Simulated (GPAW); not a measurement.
# In-plane electronic dielectric constant of SnSe₂ from Penn's one-gap model

## What is wanted

A group designing an optical stack or a transistor channel with layered SnSe₂ needs its electronic dielectric constant for a field in the layer plane. This constant sets the refractive index below the absorption edge and the electronic part of the screening of charges. Penn's model estimates it from the valence-electron density and one average gap. Two questions are put to it here: what it gives when that gap is read off the strongest peak of the computed absorption spectrum, and what gap it would need to match a sum over all computed transitions.

## From the spectrum to one oscillator

The Kramers-Kronig relation at zero frequency is

$$\varepsilon_1(0)=1+\frac{2}{\pi}\int_0^\infty\frac{\varepsilon_2(\omega)}{\omega}\,d\omega .$$

Far above all transitions the same relation gives $\varepsilon_1\to1-(2/\pi\omega^2)\int\omega'\varepsilon_2\,d\omega'$. There the electrons respond as free ones, with $\varepsilon_1\to1-\omega_p^2/\omega^2$, so that

$$\int_0^\infty\omega\,\varepsilon_2\,d\omega=\frac{\pi}{2}\omega_p^2 .$$

The first approximation is to give this whole strength to the valence electrons; the second is to put it at one energy $E_P=\hbar\omega_0$. Then $\varepsilon_2=(\pi\omega_p^2/2\omega_0)\,\delta(\omega-\omega_0)$, and the first integral gives

$$\varepsilon=1+\left(\frac{\hbar\omega_p}{E_P}\right)^2 .$$

Read backwards, with $E=\hbar\omega$, the two integrals define the average gap:

$$E_P^2=\frac{(\hbar\omega_p)^2}{\varepsilon_\infty-1}=\frac{\int E\,\varepsilon_2\,dE}{\int(\varepsilon_2/E)\,dE}.$$

It is a root-mean-square transition energy with weight $\varepsilon_2/E$.

## Penn's factor

Penn's model opens a gap $E_P$ on a spherical zone boundary of radius $k_F$. A plane wave $k$ mixes only with the wave $k-2k_F$ along the same radius. With $t=k/k_F$, the free energies of the two differ by $4E_F(1-t)$, and the transition energy is

$$\Delta=\sqrt{16E_F^2(1-t)^2+E_P^2}.$$

The momentum matrix element is $\hbar k_FE_P/\Delta$ along the radius. Averaged over directions, the oscillator strength is $f=4E_FE_P^2/3\Delta^3$. Each electron contributes in proportion to $f/\Delta^2$, so

$$\varepsilon-1=(\hbar\omega_p)^2\,3\int_0^1t^2\frac{f}{\Delta^2}\,dt .$$

With $x=E_P/4E_F$ and $s=(1-t)/x$ this becomes

$$\varepsilon-1=\left(\frac{\hbar\omega_p}{E_P}\right)^2\int_0^{1/x}\frac{(1-xs)^2}{(1+s^2)^{5/2}}\,ds .$$

Penn's factor follows if the weight $(1+s^2)^{-5/2}$ is replaced by 1 for $s<1$ and by 0 beyond:

$$A=\int_0^1(1-xs)^2ds=1-x+\frac{x^2}{3}.$$

This replacement is crude. For small $x$ the upper limit may be taken to infinity; the integrals of the true weight times $1$, $s$ and $s^2$ are then $2/3$, $1/3$ and $1/3$, and the factor is $\tfrac23(1-x+x^2/2)$. The usual $A$ is thus too large by about one half within its own model.

## Working

| quantity | symbol | value | unit | origin |
| --- | --- | --- | --- | --- |
| volume of the cell | $V$ | 77.18 | Å³ | from the cell |
| valence electrons in the cell: 1 Sn × 4 + 2 Se × 6 (filled d shells not counted) | $N$ | 16 | – | counted from the periodic table |
| origin of the cell | $\text{cell}$ | measured (diffraction) | – | structure |
| k-point mesh of the calculation | $\mathbf{k}$ | 12×12×6 | – | setting of the run |
| Lorentzian broadening of the spectrum | $\eta$ | 0.1 | eV | setting of the run |
| photon energy of the highest peak of ε₂ (field in the xy plane) | $E_2$ | 4.245 | eV | computed [1] |
| least direct gap | $E_{g}^{dir}$ | 1.235 | eV | computed [2] |
| electronic dielectric constant, sum over all computed transitions (field in the xy plane) | $\varepsilon_\infty$ | 11.15 | – | computed [1] |

[1] Computed: GPAW 26.7.0, DFT, RPBE, plane-wave PAW (GPAW data sets), scalar-relativistic, linear-response TDDFT, optical limit.

[2] Computed: GPAW 26.7.0, DFT, RPBE, plane-wave PAW (GPAW data sets), scalar-relativistic, bands on a dense mesh at fixed density.

Constants: $\hbar^2/2m_0$ = 3.81 eV Å²; $e^2/4\pi\varepsilon_0$ = 14.4 eV Å.

The cell was measured by diffraction; starting structures of one or more of the runs came from the Crystallography Open Database.

The valence-electron density is

$$n=\frac{N}{V}=\frac{16}{77.18\ \text{Å}^3}=0.2073\ \text{Å}^{-3}.$$

The plasma energy follows from $\omega_p^2=ne^2/\varepsilon_0m_0$:

$$\hbar\omega_p=\sqrt{8\pi n\,\frac{e^2}{4\pi\varepsilon_0}\,\frac{\hbar^2}{2m_0}}=\sqrt{5.210\times14.4\times3.81}\ \text{eV}=16.91\ \text{eV}.$$

The units under the root are Å⁻³ · eV Å · eV Å² = eV².

The Fermi wavenumber and energy of the same density are

$$k_F=(3\pi^2\times0.2073)^{1/3}\ \text{Å}^{-1}=1.831\ \text{Å}^{-1},$$

$$E_F=\frac{\hbar^2k_F^2}{2m_0}=3.81\times1.831^2\ \text{eV}=12.77\ \text{eV}.$$

With the gap set to the peak energy, $E_P=E_2$,

$$x=\frac{4.245}{4\times12.77}=0.08310,$$

$$A=1-0.08310+\frac{0.08310^2}{3}=0.9192.$$

The single oscillator and Penn's formula then give

$$\varepsilon_{1\mathrm{osc}}=1+\left(\frac{16.91}{4.245}\right)^2=16.87,$$

$$\varepsilon_{\mathrm{Penn}}=1+0.9192\left(\frac{16.91}{4.245}\right)^2=15.59.$$

Inverting the one-oscillator formula at the computed $\varepsilon_\infty$ gives

$$E_P=\frac{16.91\ \text{eV}}{\sqrt{11.15-1}}=5.308\ \text{eV},\qquad \frac{E_P}{E_g^{dir}}=\frac{5.308}{1.235}=4.30.$$

If Penn's factor is kept in the inversion, the gap is multiplied by $\sqrt A$, with $A$ taken at the new gap (about 0.90). This lowers it by about 5 %, to roughly 5.0 eV.

| step | symbol | value | unit |
| --- | --- | --- | --- |
| valence-electron density | $n$ | 0.2073 | 1/Å³ |
| free-electron plasma energy | $\hbar\omega_p$ | 16.91 | eV |
| Fermi wavenumber of the valence electrons | $k_F$ | 1.831 | 1/Å |
| free-electron Fermi energy | $E_F$ | 12.77 | eV |
| ratio of gap to four Fermi energies | $x$ | 0.08310 | – |
| Penn's correction factor | $A$ | 0.9192 | – |
| one-oscillator estimate | $\varepsilon_{1\mathrm{osc}}$ | 16.87 | – |
| Penn's estimate | $\varepsilon_{\mathrm{Penn}}$ | 15.59 | – |
| average gap that reproduces the computed dielectric constant with one oscillator | $E_P$ | 5.308 | eV |
| that average gap over the least direct gap | $E_P/E_g^{dir}$ | 4.30 | – |

| quantity | model | reference value | unit | model less reference |
| --- | --- | --- | --- | --- |
| dielectric constant by Penn's model, against the sum over all computed transitions (independent particles, no local fields) | 15.59 | 11.15 (a) | – | +4.44 (+40 %) |
| dielectric constant by Penn's model, against the RPA with local fields | 15.59 | 9.834 (a) | – | +5.76 (+59 %) |
| average gap against the position of the highest ε₂ peak | 5.308 | 4.245 (a) | eV | +1.06 (+25 %) |

(a) Full calculation, as in [1].

## Why the estimate is high

The model gives 15.59, which is 40 % above the sum over independent transitions. Peak and reference come from the same band structure, so the miss reflects the one-gap description and not the density functional.

The place of the peak is uncertain by some tenths of an eV, because the spectrum is spiky on a finite mesh. Since $\varepsilon-1$ varies nearly as $E_P^{-2}$, a shift of 0.3 eV changes the estimate by about 2. Removing the whole miss would take about 0.8 eV, so sampling alone is an unlikely cause.

The main cause is strength above the peak, as the larger average gap shows. The isotropic model itself has transitions above $E_P$, but the step in Penn's factor counts those with $s<1$ as if they all lay at $E_P$. This excess outweighs the small contribution lost beyond $s=1$. With the true weight the estimate drops to roughly 11.

That near agreement is partly fortuitous. Four of the sixteen electrons are deep, selenium s-like ones that respond little at low frequency; leaving them out would lower $\varepsilon-1$ by up to a quarter. Transitions between the direct gap and the peak act the other way, because low energies weigh most in the Kramers-Kronig integral. The sizes of these two effects in the actual spectrum are not separated here.

## Answer and doubt

Penn's formula with the peak energy gives 15.59, too high for design use. The gap that reproduces the independent-transition value is 5.308 eV for a single oscillator, or about 5.0 eV with Penn's factor. Neither is an absorption edge.

The better working figure is the computed 9.834, which includes local fields. Its semilocal transition energies lie too low, which raises the polarisability; the electron-hole attraction missing from the RPA would raise it further if included. The errors therefore oppose each other, and a doubt of 10 to 20 % is a reasonable rough allowance.

A denser k-point mesh would settle the peak position. Quasiparticle energies with electron-hole interaction would improve the constant itself. The direct test is an in-plane refractive index measured on a crystal, at photon energies below the edge and well above the lattice vibrations.

## Range of the formula

- **Frequency:** the photon energy must lie well below the main transitions. Near the edge the full spectrum is needed; at and below the lattice vibrations, the ionic polarisation must be added.
- **Temperature:** the gap must far exceed the thermal energy. A shift of 0.1 eV in the average gap, a rough scale for a few hundred kelvin, changes $\varepsilon-1$ by about 4 %.
- **Doping:** free carriers must contribute little at the frequency of interest. Otherwise a Drude term enters, and heavy filling of the conduction band also blocks transitions.
- **Size and direction:** the formula describes a thick crystal and gives one value for all directions, although SnSe₂ is layered. The sum over computed transitions gives a slightly smaller constant for a field along the layer normal. A few layers are better described by a sheet polarisability.
- **Coupling:** $x$ must be small. When the gap is comparable with $4E_F$, the nearly-free-electron picture fails and a description by local bonds or ions takes over.

Wall times in the study that this comes from, which may hold more runs than are used here (GPAW, RPBE, SnSe2, 3 atoms, cutoff 450 eV), all on 1 thread of Arm Neoverse V2, shared host:

| run | k-mesh | local-field cutoff | runs | wall time |
| --- | --- | --- | --- | --- |
| SCF | 7×7×4 | – | 1 | 24 s |
| states at fixed density | 12×12×6 | – | 2 | 2.5 to 6.8 min each |
| dielectric function | 12×12×6 | 80 eV | 1 | 60 s |

Each time is that of one step. Some steps read the files of earlier runs, which need not all be listed here.
